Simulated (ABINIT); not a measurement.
# How the form of the self-energy moves the gap of BaTe (Fm-3m), part 2 of 3

How much does the gap of BaTe (Fm-3m) depend on the approximation to the self-energy?

ABINIT 10.8.3.22 (patched build); LDA and many-body steps on it, plane waves. Known limits of the many-body steps: not at the basis limit; exchange with frozen shells missing; no spin-orbit coupling; coarse k mesh.

So far. Step 5 (G0W0, Hybertsen-Louie plasmon pole): Against G0W0 in ABINIT (2×2×2 mesh, 77 bands, screening to 122.5 eV, Godby-Needs plasmon pole), the gap moves by +0.008 eV. Step 6 (G0W0, von der Linden-Horsch plasmon pole): Against G0W0 in ABINIT (2×2×2 mesh, 77 bands, screening to 122.5 eV, Godby-Needs plasmon pole), the gap moves by +0.047 eV.

The database entry behind the starting cell differs from later determinations by our own check (about 0.2 % short), so it need not match the best structure at ambient conditions.

### Step 7. G0W0, Engel-Farid plasmon pole

Level of this step: G0W0 on LDA, plane waves, norm-conserving pseudopotentials (ABINIT).

Contents of run.abi:

```
acell 3*1.0 Angstrom
rprim 
  -0.000000000000 3.493000000000 3.493000000000
  3.493000000000 -0.000000000000 3.493000000000
  3.493000000000 3.493000000000 -0.000000000000
ntypat 2
znucl 56 52
natom 2
typat 1 2
xred 
  0.000000000000 0.000000000000 0.000000000000
  0.500000000000 0.500000000000 0.500000000000
pp_dirpath "pseudos"
pseudos "Ba.upf, Te.upf"
ecut 34
ngkpt 2 2 2
nshiftk 1
shiftk 0 0 0
kptopt 1
chksymbreak 0
istwfk *1
occopt 1
irdwfk 1
optdriver 4
nband 77
gwcalctyp 0
ecutsigx 34
symsigma 1
nkptgw 2
kptgw 
  0.0000000000 0.0000000000 0.0000000000
  0.5000000000 0.5000000000 0.0000000000
bdgw 
  11 17
  12 15
ecuteps 4.5
irdscr 1
ppmodel 4
indata_prefix "in"
outdata_prefix "out"
tmpdata_prefix "tmp"
```

Launch:

```sh
$ abinit run.abi > log
```

The log of the run:

```text
.Version 10.8.3.22 of ABINIT. v10.8.2 released Aug 2026.

 Symmetries : space group Fm -3 m (#225); Bravais cF (face-center cubic)
[... echo of the input left out ...]
== DATASET  1 ==================================================================
-   mpi_nproc: 1, omp_nthreads: -1 (-1 if OMP is not activated)

--- !DatasetInfo
iteration_state: {dtset: 1, }
dimensions: {natom: 2, nkpt: 3, mband: 77, nsppol: 1, nspinor: 1, nspden: 1, mpw: 5577, }
cutoff_energies: {ecut:  34.0, pawecutdg:  -1.0, }
[...]
Band     E0 <VxcDFT>   SigX SigC(E0)      Z dSigC/dE  Sig(E)    E-E0       E
[...]
14   4.854  -7.880  -3.625  -3.481   0.813  -0.230  -7.251   0.629   5.483
       15   7.876 -10.586  -5.526  -3.692   0.805  -0.243  -9.485   1.101   8.978

== END DATASET(S) ==============================================================
================================================================================

 -outvars: echo values of variables after computation  --------
           etotal      0.0000000000E+00
            nband          77
             nkpt           3
          spgroup         225
 [... the other variables as echoed above ...]

 Calculation completed.
```

It took 6.2 s on 1 MPI rank of Arm Neoverse V2, shared host; peak memory 0.3 GiB.

This step gave:

```
G0W0 gap on the points computed              : 2.679 eV
starting gap on the mesh                     : 1.423 eV
k of the valence top                         : 0, 0, 0
k of the conduction bottom                   : 0.5, 0.5, 0
least direct G0W0 gap on the computed points : 3.063 eV
```

Against G0W0 in ABINIT (2×2×2 mesh, 77 bands, screening to 122.5 eV, Godby-Needs plasmon pole), the gap moves by +0.019 eV.

### Step 8. One-shot SEX

This step: one-shot SEX on LDA, plane waves, norm-conserving pseudopotentials.

run.abi: that of step 7 with these lines changed.

```diff
@@ -25,3 +25,3 @@
 nband 77
-gwcalctyp 0
+gwcalctyp 6
 ecutsigx 34
@@ -37,3 +37,2 @@
 irdscr 1
-ppmodel 4
 indata_prefix "in"
```

Launch:

```sh
$ abinit run.abi > log
```

The log of the run:

```text
.Version 10.8.3.22 of ABINIT. v10.8.2 released Aug 2026.

 Symmetries : space group Fm -3 m (#225); Bravais cF (face-center cubic)
[... echo of the input left out ...]
== DATASET  1 ==================================================================
-   mpi_nproc: 1, omp_nthreads: -1 (-1 if OMP is not activated)

--- !DatasetInfo
iteration_state: {dtset: 1, }
dimensions: {natom: 2, nkpt: 3, mband: 77, nsppol: 1, nspinor: 1, nspden: 1, mpw: 5577, }
cutoff_energies: {ecut:  34.0, pawecutdg:  -1.0, }
[...]
Band     E0 <VxcDFT>   SigX SigC(E0)      Z dSigC/dE  Sig(E)    E-E0       E
[...]
14   4.854  -7.880  -3.625   1.798   1.000   0.000  -1.827   6.053  10.907
       15   7.876 -10.586  -5.526   2.581   1.000   0.000  -2.945   7.641  15.518

== END DATASET(S) ==============================================================
================================================================================

 -outvars: echo values of variables after computation  --------
           etotal      0.0000000000E+00
            nband          77
             nkpt           3
          spgroup         225
 [... the other variables as echoed above ...]

 Calculation completed.
```

It took 3.4 s on 1 MPI rank; peak memory 0.24 GiB.

Numbers from this step:

```yaml
quasiparticle_gap_on_the_points_computed: 1.399 eV
starting_gap_on_the_mesh: 1.423 eV
k_of_the_valence_top: 0, 0, 0
k_of_the_conduction_bottom: 0.5, 0.5, 0
least_direct_quasiparticle_gap_on_the_computed_points: 1.932 eV
```

Against G0W0 in ABINIT (2×2×2 mesh, 77 bands, screening to 122.5 eV, Godby-Needs plasmon pole), the gap moves by −1.261 eV.

### Step 9. One-shot COHSEX

This step: one-shot COHSEX on LDA, plane waves, norm-conserving pseudopotentials.

run.abi: that of step 8 with these lines changed.

```diff
@@ -25,3 +25,3 @@
 nband 77
-gwcalctyp 6
+gwcalctyp 7
 ecutsigx 34
```

Launch:

```sh
$ abinit run.abi > log
```

The log of the run:

```text
.Version 10.8.3.22 of ABINIT. v10.8.2 released Aug 2026.

 Symmetries : space group Fm -3 m (#225); Bravais cF (face-center cubic)
[... echo of the input left out ...]
== DATASET  1 ==================================================================
-   mpi_nproc: 1, omp_nthreads: -1 (-1 if OMP is not activated)

--- !DatasetInfo
iteration_state: {dtset: 1, }
dimensions: {natom: 2, nkpt: 3, mband: 77, nsppol: 1, nspinor: 1, nspden: 1, mpw: 5577, }
cutoff_energies: {ecut:  34.0, pawecutdg:  -1.0, }
[...]
Band     E0 <VxcDFT>   SigX SigC(E0)      Z dSigC/dE  Sig(E)    E-E0       E
[...]
14   4.854  -7.880  -3.625  -4.595   1.000   0.000  -8.219  -0.340   4.514
       15   7.876 -10.586  -5.526  -5.164   1.000   0.000 -10.690  -0.103   7.773

== END DATASET(S) ==============================================================
================================================================================

 -outvars: echo values of variables after computation  --------
           etotal      0.0000000000E+00
            nband          77
             nkpt           3
          spgroup         225
 [... the other variables as echoed above ...]

 Calculation completed.
```

Run time: 3.4 s. Hardware: 1 MPI rank; peak memory 0.24 GiB.

Numbers from this step:

* quasiparticle gap on the points computed: 3.338 eV
* starting gap on the mesh: 1.423 eV
* k of the valence top: 0, 0, 0
* k of the conduction bottom: 0.5, 0.5, 0
* least direct quasiparticle gap on the computed points: 3.712 eV

Against G0W0 in ABINIT (2×2×2 mesh, 77 bands, screening to 122.5 eV, Godby-Needs plasmon pole), the gap moves by +0.678 eV.

### Step 10. One-shot Hartree-Fock

This step: one-shot Hartree-Fock on LDA, plane waves, norm-conserving pseudopotentials.

run.abi: that of step 9 with these lines changed.

```diff
@@ -24,4 +24,4 @@
 optdriver 4
-nband 77
-gwcalctyp 7
+nband 17
+gwcalctyp 5
 ecutsigx 34
@@ -35,4 +35,4 @@
   12 15
-ecuteps 4.5
-irdscr 1
+ixc_sigma 40
+fftgw 31
 indata_prefix "in"
```

Launch:

```sh
$ abinit run.abi > log
```

The log of the run:

```text
.Version 10.8.3.22 of ABINIT. v10.8.2 released Aug 2026.

 Symmetries : space group Fm -3 m (#225); Bravais cF (face-center cubic)
[... echo of the input left out ...]
== DATASET  1 ==================================================================
-   mpi_nproc: 1, omp_nthreads: -1 (-1 if OMP is not activated)

--- !DatasetInfo
iteration_state: {dtset: 1, }
dimensions: {natom: 2, nkpt: 3, mband: 17, nsppol: 1, nspinor: 1, nspden: 1, mpw: 5577, }
cutoff_energies: {ecut:  34.0, pawecutdg:  -1.0, }
[...]
Band     E0 <VxcDFT>   SigX SigC(E0)      Z dSigC/dE  Sig(E)    E-E0       E
[...]
14   4.854  -7.880  -3.625   0.000   1.000   0.000  -3.625   4.255   9.109
       15   7.876 -10.586  -5.526   0.000   1.000   0.000  -5.526   5.060  12.937

== END DATASET(S) ==============================================================
================================================================================

 -outvars: echo values of variables after computation  --------
           etotal      0.0000000000E+00
            nband          17
             nkpt           3
          spgroup         225
 [... the other variables as echoed above ...]

 Calculation completed.
```

It took 3.3 s on 1 MPI rank; peak memory 0.22 GiB.

This step gave:

```yaml
quasiparticle_gap_on_the_points_computed: 8.411 eV
starting_gap_on_the_mesh: 1.423 eV
k_of_the_valence_top: 0, 0, 0
k_of_the_conduction_bottom: 0.5, 0.5, 0
least_direct_quasiparticle_gap_on_the_computed_points: 8.758 eV
```

Against G0W0 in ABINIT (2×2×2 mesh, 77 bands, screening to 122.5 eV, Godby-Needs plasmon pole), the gap moves by +5.751 eV.

### Step 11. Screening, 2×2×2 mesh, 77 bands, screening to 122.5 eV

This step: RPA screening on LDA, plane waves, norm-conserving pseudopotentials.

run.abi: that of step 10 with these lines changed.

```diff
@@ -23,16 +23,14 @@
 irdwfk 1
-optdriver 4
-nband 17
-gwcalctyp 5
-ecutsigx 34
-symsigma 1
-nkptgw 2
-kptgw 
-  0.0000000000 0.0000000000 0.0000000000
-  0.5000000000 0.5000000000 0.0000000000
-bdgw 
-  11 17
-  12 15
-ixc_sigma 40
-fftgw 31
+optdriver 3
+nband 77
+ecuteps 4.5
+inclvkb 2
+awtr 1
+symchi 1
+gwcalctyp 2
+nfreqre 16
+freqremax 40 eV
+nfreqim 8
+spmeth 1
+nomegasf 120
 indata_prefix "in"
```

Launch:

```sh
$ abinit run.abi > log
```

The log of the run:

```text
.Version 10.8.3.22 of ABINIT. v10.8.2 released Aug 2026.

 Symmetries : space group Fm -3 m (#225); Bravais cF (face-center cubic)
[... echo of the input left out ...]
== DATASET  1 ==================================================================
-   mpi_nproc: 1, omp_nthreads: -1 (-1 if OMP is not activated)

--- !DatasetInfo
iteration_state: {dtset: 1, }
dimensions: {natom: 2, nkpt: 3, mband: 77, nsppol: 1, nspinor: 1, nspden: 1, mpw: 5577, }
cutoff_energies: {ecut:  34.0, pawecutdg:  -1.0, }
electrons: {nelect:   2.60000000E+01, charge:   0.00000000E+00, occopt:   1.00000000E+00, tsmear:   1.00000000E-02, }

 SCREENING: Calculation of the susceptibility and dielectric matrices

 Based on a program developped by R.W. Godby, V. Olevano, G. Onida, and L. Reining.
 Incorporated in ABINIT by V. Olevano, G.-M. Rignanese, and M. Torrent.
.Using double precision arithmetic ; gwpc =  8

[... cell and pseudopotentials left out ...]
--------------------------------------------------------------------------------

 ==== K-mesh for the wavefunctions ====
 Number of points in the irreducible wedge :     3
[... list of points left out ...]
 Together with 48 symmetry operations and time-reversal symmetry
 yields     8 points in the full Brillouin Zone.

 ==== Q-mesh for the screening function ====
 Number of points in the irreducible wedge :     3
[... list of points left out ...]
 Together with 48 symmetry operations and time-reversal symmetry
 yields     8 points in the full Brillouin Zone.

 setmesh: FFT mesh size selected  =    36x   36x   36
          total number of points  =        46656

 vcoul_init : cutoff-mode = AUXILIARY_FUNCTION
 q-points for optical limit:   1
     1)      0.000010    0.000020    0.000030

- screening: taking advantage of time-reversal symmetry
- Maximum band index for partially occupied states nbvw = 13
- Remaining bands to be divided among processors   nbcw = 64
- Number of bands treated by each node ~64

 Number of electrons calculated from density =   26.0000; Expected =   26.0000
 average of density, n =  0.045201
 r_s =    1.7415
 omega_plasma =   20.5084 [eV]

 calculating chi0 at frequencies [eV] :
  1    0.000000E+00    0.000000E+00
  2    2.666667E+00    0.000000E+00
  3    5.333333E+00    0.000000E+00
[...]
23    0.000000E+00    5.223124E+01
 24    0.000000E+00    7.354216E+01

--------------------------------------------------------------------------------
  q-point number  1        q = ( 0.000000, 0.000000, 0.000000) [r.l.u.]
--------------------------------------------------------------------------------
[... chi0 elements left out ...]
  [... further frequencies ...]

 No. of calculated frequencies >  15, stop printing
 For q-point:  0.000010 0.000020 0.000030
  dielectric constant =  13.1381
  dielectric constant without local fields =  15.8638

  Average fulfillment of the sum rule on Im[epsilon] for q-point    1 :     62.11  [%]
[... wings left out ...]
  q-point number  2        q = ( 0.500000, 0.000000, 0.000000) [r.l.u.]
--------------------------------------------------------------------------------
[... chi0 elements left out ...]
  [... further frequencies ...]

 No. of calculated frequencies >  15, stop printing
  Average fulfillment of the sum rule on Im[epsilon] for q-point    2 :     70.83  [%]

 [... 1 further q-points ...]
```

The job ended after 15 s (1 MPI rank; peak memory 0.42 GiB).

Numbers from this step:

| Quantity | Value |
| --- | --- |
| ε∞ with local fields, on this mesh, along the program's q direction | 13.14 |
| the same without local fields | 15.86 |
| plasma frequency | 20.51 eV |
| plane waves in the screening matrix | 259 |

### Step 12. G0W0, contour deformation

This step: G0W0 on LDA, plane waves, norm-conserving pseudopotentials.

run.abi: that of step 11 with these lines changed.

```diff
@@ -23,14 +23,16 @@
 irdwfk 1
-optdriver 3
+optdriver 4
 nband 77
+gwcalctyp 2
+ecutsigx 34
+symsigma 1
+nkptgw 2
+kptgw 
+  0.0000000000 0.0000000000 0.0000000000
+  0.5000000000 0.5000000000 0.0000000000
+bdgw 
+  11 17
+  12 15
 ecuteps 4.5
-inclvkb 2
-awtr 1
-symchi 1
-gwcalctyp 2
-nfreqre 16
-freqremax 40 eV
-nfreqim 8
-spmeth 1
-nomegasf 120
+irdscr 1
 indata_prefix "in"
```

Launch:

```sh
$ abinit run.abi > log
```

The log of the run:

```text
.Version 10.8.3.22 of ABINIT. v10.8.2 released Aug 2026.

 Symmetries : space group Fm -3 m (#225); Bravais cF (face-center cubic)
[... echo of the input left out ...]
== DATASET  1 ==================================================================
-   mpi_nproc: 1, omp_nthreads: -1 (-1 if OMP is not activated)

--- !DatasetInfo
iteration_state: {dtset: 1, }
dimensions: {natom: 2, nkpt: 3, mband: 77, nsppol: 1, nspinor: 1, nspden: 1, mpw: 5577, }
cutoff_energies: {ecut:  34.0, pawecutdg:  -1.0, }
[...]
Band     E0 <VxcDFT>   SigX SigC(E0)      Z dSigC/dE  Sig(E)    E-E0       E
[...]
15   7.876 -10.586  -5.526  -3.597   0.764  -0.309  -9.468   1.118   8.994
       15   0.000   0.000   0.000   0.000   0.000   0.000   0.000   0.000   0.000

== END DATASET(S) ==============================================================
================================================================================

 -outvars: echo values of variables after computation  --------
           etotal      0.0000000000E+00
            nband          77
             nkpt           3
          spgroup         225
 [... the other variables as echoed above ...]

 Calculation completed.
```

Run time: 9.7 s. Hardware: 1 MPI rank; peak memory 0.38 GiB.

This step gave:

```yaml
g0w0_gap_on_the_points_computed: 2.603 eV
starting_gap_on_the_mesh: 1.423 eV
k_of_the_valence_top: 0, 0, 0
k_of_the_conduction_bottom: 0.5, 0.5, 0
least_direct_g0w0_gap_on_the_computed_points: 2.982 eV
```

Against G0W0 in ABINIT (2×2×2 mesh, 77 bands, screening to 122.5 eV, Godby-Needs plasmon pole), the gap moves by −0.057 eV.

(Part 2 of 3 ends here.)

[Paths, hosts, dates, memory and timing lines, banners, echoed tables and standing remarks are left out of the program output.]

[Logs are printed without paths, hosts, clocks, repeated set-up lines and the standing remarks that a program may print on its own settings, such as how far it seeks lower states.]

[Runs of the session that timed out or met a known fault of the program may be left out.]

[Hosts, paths, dates, database ids (printed as entryN), source tags and the programs' standing remarks are cut or masked in the printed files.]

[G0W0 gaps are taken among the corrected bands and points alone; a level outside them can change the order at an edge.]

[Where the unnamed code stands beside ABINIT at settings called matched, ABINIT's density can come from a denser mesh and the files from another edition; pairs whose starting gaps differed by over 0.03 eV were left out, so agreement reads better than it is.]
